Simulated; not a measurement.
Consider KCrO2, space group P6_3/mmc.

The structure is hexagonal, space group P6_3/mmc (No. 194). The conventional cell has a = 3.060 Å, b = 3.060 Å, c = 11.863 Å, α = 90.00°, β = 90.00°, γ = 120.00°. Nearest to K lie 6 O at 2.64 Å. Nearest to Cr lie 6 O at 2.04 Å. O has 3 Cr at 2.04 Å and 3 K at 2.64 Å nearest. Farther neighbours and most contacts between anions are not listed.

```xyz
8
Lattice="3.0602 0.0000 0.0000 -1.5301 2.6502 0.0000 0.0000 0.0000 11.8626" Properties=species:S:1:pos:R:3 pbc="T T T"
K     0.0000    1.7668    2.9656
K     1.5301    0.8834    8.8969
Cr    0.0000    0.0000    5.9313
Cr    0.0000    0.0000    0.0000
O     0.0000    1.7668   10.8519
O     1.5301    0.8834    1.0107
O     1.5301    0.8834    4.9206
O     0.0000    1.7668    6.9419
```

Method: PBE with U = 2.1 eV on Cr d; plane-wave spin-polarised DFT, collinear, default PAW files, self-consistent single point. Run with cutoff 420 eV, 8×8×2 k-mesh, Fermi-Dirac occupations, smearing width 0.1 eV, search for lower states off, initial order antiferro +-, supercell matrix ([1, 0, 0], [0, 1, 0], [0, 0, 1]), start orbitals matrices of the lowest run so far, PAW set soft 2, starting moments 0 0 3 -3 0 0 0 0 μB. Functional: PBE with U = 2.1 eV on Cr d. The cell is a computed entry of a database, at its computed volume; whether it is the phase that this substance takes at low temperature was not checked, so the results belong to this structure alone. The program's own search for lower states was off in the run that this rests on.

Question: What does the calculation give for the site moment?

Opposed moments of equal size cancel, so the cell has no net moment. Symmetry leaves 3 kinds of site among the 8 atoms, and equivalent atoms carry values of equal size. Of the site moment by atom, the largest in size is 2.50 μB, on Cr3.

Site moment by atom:

| atom | site moment (μB) |
| --- | --- |
| K1 | 0.00 |
| K2 | 0.00 |
| Cr3 | 2.50 |
| Cr4 | -2.50 |
| O5 | 0.02 |
| O6 | 0.02 |
| O7 | -0.02 |
| O8 | -0.02 |

Cost of the run (SCF, PBE+U, spin-polarised, KCrO2, 8 atoms, k-mesh 8×8×2, cutoff 420 eV): 8.5 s of wall time on 4 threads of Arm Neoverse V1, shared host.

[Logs and program files are shortened in this print: banners, set-up blocks, solver, clock and traceback lines can be left out without a mark of their own.]

[Logs are printed without paths, hosts, clocks, repeated set-up lines and the standing remarks that a program may print on its own settings, such as how far it seeks lower states.]

[Hosts, paths, dates, database ids (printed as entryN), source tags and the programs' standing remarks are cut or masked in the printed files.]

[Where a cell is said to come from a database of computed structures, the database is the Materials Project.]
